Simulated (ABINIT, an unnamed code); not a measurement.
# How the form of the self-energy moves the gap of Rb2Te (Fm-3m), part 2 of 2

Wanted: the gap of Rb2Te (Fm-3m) under several approximations.

ABINIT 10.8.3; LDA and many-body steps on it, plane waves. Known limits of the many-body steps: not at the basis limit; no spin-orbit coupling; coarse k mesh.

So far. Step 3 (Screening, 2×2×2 mesh, 166 bands, screening to 114.3 eV): Local fields lower ε∞ by 20 %. On a Γ-centred mesh this coarse the value itself is usually too large, while a short band sum pulls it down. Step 4 (G0W0, Godby-Needs plasmon pole): The gap on the mesh goes from 1.65 eV to 2.92 eV, a correction of +1.27 eV.

## 5. G0W0, von der Linden-Horsch plasmon pole

Level of this step: G0W0 on LDA, plane waves, norm-conserving pseudopotentials (ABINIT).

run.abi

```
acell 3*1.0 Angstrom
rprim 
  -0.000000000000 4.281104429000 4.281104429000
  4.281104429000 -0.000000000000 4.281104429000
  4.281104429000 4.281104429000 -0.000000000000
ntypat 2
znucl 37 52
natom 3
typat 1 1 2
xred 
  0.250000000000 0.250000000000 0.250000000000
  0.750000000000 0.750000000000 0.750000000000
  0.000000000000 0.000000000000 0.000000000000
pp_dirpath "pseudos"
pseudos "Rb.upf, Te.upf"
ecut 39
ngkpt 2 2 2
nshiftk 1
shiftk 0 0 0
kptopt 1
chksymbreak 0
istwfk *1
occopt 1
irdwfk 1
optdriver 4
nband 166
gwcalctyp 0
ecutsigx 39
symsigma 1
nkptgw 2
kptgw 
  0.5000000000 0.5000000000 0.0000000000
  0.0000000000 0.0000000000 0.0000000000
bdgw 
  20 23
  19 24
ecuteps 4.2
irdscr 1
ppmodel 3
indata_prefix "in"
outdata_prefix "out"
tmpdata_prefix "tmp"
```

On the command line:

```console
> OMP_NUM_THREADS=1 mpirun -n 4 abinit run.abi > log
```

Numbers of over 12 decimals in the logs are rounded to 6 here.

Output:

```text
.Version 10.8.3 of ABINIT. v10.8.2 released Aug 2026.

 Symmetries : space group Fm -3 m (#225); Bravais cF (face-center cubic)
[... echo of the input left out ...]
== DATASET  1 ==================================================================
-   mpi_nproc: 4, omp_nthreads: 1 (-1 if OMP is not activated)

--- !DatasetInfo
iteration_state: {dtset: 1, }
dimensions: {natom: 3, nkpt: 3, mband: 166, nsppol: 1, nspinor: 1, nspden: 1, mpw: 12339, }
cutoff_energies: {ecut:  39.0, pawecutdg:  -1.0, }
electrons: {nelect:   4.20000000E+01, charge:   0.00000000E+00, occopt:   1.00000000E+00, tsmear:   1.00000000E-02, }

 SIGMA: Calculation of the GW corrections

 Based on a program developped by R.W. Godby, V. Olevano, G. Onida, and L. Reining.
 Incorporated in ABINIT by V. Olevano, G.-M. Rignanese, and M. Torrent.
.Using double precision arithmetic ; gwpc =  8

[... cell and pseudopotentials left out ...]
--------------------------------------------------------------------------------

 ==== K-mesh for the wavefunctions ====
 Number of points in the irreducible wedge :     3
[... list of points left out ...]
 Together with 48 symmetry operations and time-reversal symmetry
 yields     8 points in the full Brillouin Zone.

 ==== Q-mesh for screening function ====
 Number of points in the irreducible wedge :     3
[... list of points left out ...]
 Together with 48 symmetry operations and time-reversal symmetry
 yields     8 points in the full Brillouin Zone.

 vcoul_init : cutoff-mode = AUXILIARY_FUNCTION
 q-points for optical limit:   1
     1)      0.000010    0.000020    0.000030
 setmesh: FFT mesh size selected  =    72x   72x   72
          total number of points  =       373248

 Number of electrons calculated from density =   42.0000; Expected =   42.0000
[...]
number of omega for Sigma on real axis              0
 max omega for Sigma on real axis  [eV]           0.00
 zcut for avoiding poles [eV]                     0.10

 EPSILON^-1 parameters (SCR file):
 dimension of the eps^-1 matrix on file            411
 dimension of the eps^-1 matrix used               411
 number of plane-waves for wavefunctions         12339
 number of bands                                   166
 number of q-points in IBZ                           3
 number of frequencies                               2
 number of real frequencies                          1
 number of imag frequencies                          1

 matrix elements of self-energy operator (all in [eV])

 Perturbative Calculation

--- !SelfEnergy_ee
iteration_state: {dtset: 1, }
kpoint     : [   0.500,    0.500,    0.000, ]
spin       : 1
KS_gap     :    2.845
QP_gap     :    4.183
Delta_QP_KS:    1.338
data: !SigmaeeData |
     Band     E0 <VxcDFT>   SigX SigC(E0)      Z dSigC/dE  Sig(E)    E-E0       E
       20   0.338 -11.563 -13.529   0.834   0.873  -0.146 -12.551  -0.988  -0.649
       21   0.338 -11.563 -13.529   0.834   0.873  -0.146 -12.551  -0.988  -0.649
       22   3.183  -5.514  -2.124  -3.004   0.909  -0.100  -5.164   0.351   3.534
[...]
--- !SelfEnergy_ee
iteration_state: {dtset: 1, }
kpoint     : [   0.000,    0.000,    0.000, ]
spin       : 1
KS_gap     :    1.852
QP_gap     :    3.365
Delta_QP_KS:    1.513
data: !SigmaeeData |
     Band     E0 <VxcDFT>   SigX SigC(E0)      Z dSigC/dE  Sig(E)    E-E0       E
[...]
23   4.592  -7.471  -3.104  -3.377   0.900  -0.111  -6.580   0.892   5.483
       24   4.592  -7.471  -3.104  -3.377   0.900  -0.111  -6.580   0.892   5.483

== END DATASET(S) ==============================================================
================================================================================

 -outvars: echo values of variables after computation  --------
           etotal      0.0000000000E+00
            nband         166
             nkpt           3
          spgroup         225
 [... the other variables as echoed above ...]

 Calculation completed.
```

Numbers from this step:

| Property | Result |
| --- | --- |
| G0W0 gap on the points computed | 3.143 eV |
| starting gap on the mesh | 1.648 eV |
| k of the valence top | 0.5, 0.5, 0 |
| k of the conduction bottom | 0, 0, 0 |
| Z at the valence top | 0.873 |
| Z at the conduction bottom | 0.905 |
| least direct G0W0 gap on the computed points | 3.365 eV |

Against G0W0 in ABINIT (2×2×2 mesh, 166 bands, screening to 114.3 eV, Godby-Needs plasmon pole), the gap moves by +0.228 eV.

## 6. G0W0, Hybertsen-Louie plasmon pole

Changes to run.abi since step 5:

```diff
@@ -38,3 +38,3 @@
 irdscr 1
-ppmodel 3
+ppmodel 2
 indata_prefix "in"
```

Output:

```text
.Version 10.8.3 of ABINIT. v10.8.2 released Aug 2026.

 Symmetries : space group Fm -3 m (#225); Bravais cF (face-center cubic)
[... echo of the input left out ...]
== DATASET  1 ==================================================================
-   mpi_nproc: 4, omp_nthreads: 1 (-1 if OMP is not activated)

--- !DatasetInfo
iteration_state: {dtset: 1, }
dimensions: {natom: 3, nkpt: 3, mband: 166, nsppol: 1, nspinor: 1, nspden: 1, mpw: 12339, }
cutoff_energies: {ecut:  39.0, pawecutdg:  -1.0, }
[...]
Band     E0 <VxcDFT>   SigX SigC(E0)      Z dSigC/dE  Sig(E)    E-E0       E
[...]
23   4.592  -7.471  -3.104  -3.277   0.878  -0.139  -6.514   0.957   5.549
       24   4.592  -7.471  -3.104  -3.277   0.878  -0.139  -6.514   0.957   5.549

== END DATASET(S) ==============================================================
================================================================================

 -outvars: echo values of variables after computation  --------
           etotal      0.0000000000E+00
            nband         166
             nkpt           3
          spgroup         225
 [... the other variables as echoed above ...]

 Calculation completed.
```

This step gave:

```yaml
g0w0_gap_on_the_points_computed: 3.161 eV
starting_gap_on_the_mesh: 1.648 eV
k_of_the_valence_top: 0.5, 0.5, 0
k_of_the_conduction_bottom: 0, 0, 0
least_direct_g0w0_gap_on_the_computed_points: 3.372 eV
```

Against G0W0 in ABINIT (2×2×2 mesh, 166 bands, screening to 114.3 eV, Godby-Needs plasmon pole), the gap moves by +0.246 eV.

## 7. One-shot Hartree-Fock

This step: one-shot Hartree-Fock on LDA, plane waves, norm-conserving pseudopotentials.

Changes to run.abi since step 6:

```diff
@@ -25,4 +25,4 @@
 optdriver 4
-nband 166
-gwcalctyp 0
+nband 25
+gwcalctyp 5
 ecutsigx 39
@@ -36,5 +36,4 @@
   19 24
-ecuteps 4.2
-irdscr 1
-ppmodel 2
+ixc_sigma 40
+fftgw 31
 indata_prefix "in"
```

Output:

```text
.Version 10.8.3 of ABINIT. v10.8.2 released Aug 2026.

 Symmetries : space group Fm -3 m (#225); Bravais cF (face-center cubic)
[... echo of the input left out ...]
== DATASET  1 ==================================================================
-   mpi_nproc: 4, omp_nthreads: 1 (-1 if OMP is not activated)

--- !DatasetInfo
iteration_state: {dtset: 1, }
dimensions: {natom: 3, nkpt: 3, mband: 25, nsppol: 1, nspinor: 1, nspden: 1, mpw: 12339, }
cutoff_energies: {ecut:  39.0, pawecutdg:  -1.0, }
[...]
Band     E0 <VxcDFT>   SigX SigC(E0)      Z dSigC/dE  Sig(E)    E-E0       E
[...]
23   4.592  -7.471  -3.104   0.000   1.000   0.000  -3.104   4.367   8.959
       24   4.592  -7.471  -3.104   0.000   1.000   0.000  -3.104   4.367   8.959

== END DATASET(S) ==============================================================
================================================================================

 -outvars: echo values of variables after computation  --------
           etotal      0.0000000000E+00
            nband          25
             nkpt           3
          spgroup         225
 [... the other variables as echoed above ...]

 Calculation completed.
```

This step gave:

```yaml
quasiparticle_gap_on_the_points_computed: 7.275 eV
starting_gap_on_the_mesh: 1.648 eV
k_of_the_valence_top: 0.5, 0.5, 0
k_of_the_conduction_bottom: 0, 0, 0
least_direct_quasiparticle_gap_on_the_computed_points: 7.451 eV
```

Against G0W0 in ABINIT (2×2×2 mesh, 166 bands, screening to 114.3 eV, Godby-Needs plasmon pole), the gap moves by +4.360 eV.

## 8. Side by side

| run | mesh | bands | screening cutoff (eV) | DFT gap (eV) | gap on the mesh (eV) | direct (eV) | ε∞ used |
| --- | --- | --- | --- | --- | --- | --- | --- |
| G0W0, Godby-Needs plasmon pole | 2×2×2 | 166 | 114.3 | 1.648 | 2.915 | 3.118 | 4.57 |
| G0W0, von der Linden-Horsch plasmon pole | 2×2×2 | 166 | 114.3 | 1.648 | 3.143 | 3.365 | 4.57 |
| G0W0, Hybertsen-Louie plasmon pole | 2×2×2 | 166 | 114.3 | 1.648 | 3.161 | 3.372 | 4.57 |
| one-shot Hartree-Fock | 2×2×2 | - | - | 1.648 | 7.275 | 7.451 | - |

## 9. Outcome

- G0W0, Godby-Needs plasmon pole: 2.915 eV
- G0W0, von der Linden-Horsch plasmon pole: 3.143 eV
- G0W0, Hybertsen-Louie plasmon pole: 3.161 eV
- one-shot Hartree-Fock: 7.275 eV
- known limits: not at the basis limit; no spin-orbit coupling; coarse k mesh

What this shows: G0W0, von der Linden-Horsch plasmon pole: +0.228 eV against G0W0, Godby-Needs plasmon pole. G0W0, Hybertsen-Louie plasmon pole: +0.246 eV against G0W0, Godby-Needs plasmon pole. One-shot Hartree-Fock: +4.360 eV against G0W0, Godby-Needs plasmon pole. Bare exchange alone opens the gap to 7.28 eV; against G0W0, correlation takes back 4.36 eV. Bands and cutoff are finite, so the gap is not at the basis limit. The miss can reach some tenths of an eV and take either sign; the mesh is an error of its own. In the G0W0 runs levels were corrected at 2 k points alone, so a gap called «on the mesh» is the least over those, and an edge elsewhere would be missed. The 2×2×2 mesh is coarse for this cell, which bears on the long-range parts of exchange and screening. The many-body steps are scalar-relativistic: spin-orbit coupling is not in them.

[Paths, hosts, dates, memory and timing lines, banners, echoed tables and standing remarks are left out of the program output.]

[Logs are printed without paths, hosts, clocks, repeated set-up lines and the standing remarks that a program may print on its own settings, such as how far it seeks lower states.]

[Runs of the session that timed out or met a known fault of the program may be left out.]

[Hosts, paths, dates, database ids (printed as entryN), source tags and the programs' standing remarks are cut or masked in the printed files.]

[G0W0 gaps are taken among the corrected bands and points alone; a level outside them can change the order at an edge.]

[Where the unnamed code stands beside ABINIT at settings called matched, ABINIT's density can come from a denser mesh and the files from another edition; pairs whose starting gaps differed by over 0.03 eV were left out, so agreement reads better than it is.]
